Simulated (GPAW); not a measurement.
Computed results, one entry a study.

```xyz
10
Lattice="4.189 4.189 0.000 0.000 4.189 4.189 4.189 0.000 4.189" Properties=species:S:1:pos:R:3 pbc="T T T" subject="F K ELNES/XANES of KMnF3 (Pm-3m) from DFT" method="X-ray absorption from dipole matrix elements to empty bands, plane-wave PAW LDA+U (and 1 further level or step)" program="GPAW 26.7.0" settings_of_one_run="Hubbard u Mn: 4 eV, absorber element F, edge K, core hole FCH, cutoff 500 eV, 4×4×4 k-mesh, smearing width 0.02 eV, collinear spin, charge keyword 0 e, hole distance 5.925 Å, k mesh spectrum 5×5×5, empty bands 100, core width tabulated 0.2089 eV, starting moments 4 -4 0 0 0 0 0 0 0 0 μB" cost="3 runs, 2.2 min in all on 4 MPI ranks of Intel Xeon Platinum 8375C at 2.90GHz (Ice Lake), shared host (the runs of this entry)" notes="The holes are only 5.9 Å apart, so the shape is probably not converged with cell size; no larger cell was run here. The mesh is coarse (0.26 Å⁻¹ between points), so small maxima may be mesh ripples. The structure is a published determination, not relaxed." absorber_and_edge="F K, atom 5 of the ground-state input (counted from 1)" surroundings="2 Mn at 2.09 Å (linear, site symmetry 4/mmm)" highest_intensity_below_16_ev="4.7 eV above the zero, height 2.09" photon_energy_of_the_zero_spin_polarised_hole_raw="679.7 eV (LDA puts this hole about 5 eV below PBE, itself good to a few eV)"
Mn    0.000    0.000    0.000
Mn    4.189    4.189    4.189
K     2.095    2.095    2.095
K     6.284    6.284    6.284
F     4.189    4.189    2.095
F     4.189    4.189    6.284
F     4.189    2.095    4.189
F     4.189    6.284    4.189
F     2.095    4.189    4.189
F     6.284    4.189    4.189
```

[Logs are printed without paths, hosts, clocks, repeated set-up lines and the standing remarks that a program may print on its own settings, such as how far it seeks lower states.]

[Hosts, paths, dates, database ids (printed as entryN), source tags and the programs' standing remarks are cut or masked in the printed files.]

[Lists of maxima count a maximum above −3 eV only where it reaches 4 % of the highest in the window and stands out from its surroundings by 2 % of it (1.5 % where it reaches 55 %); shoulders and weaker maxima are passed over, and of the rest the first, up to two pre-edge ones and the few strongest are named.]
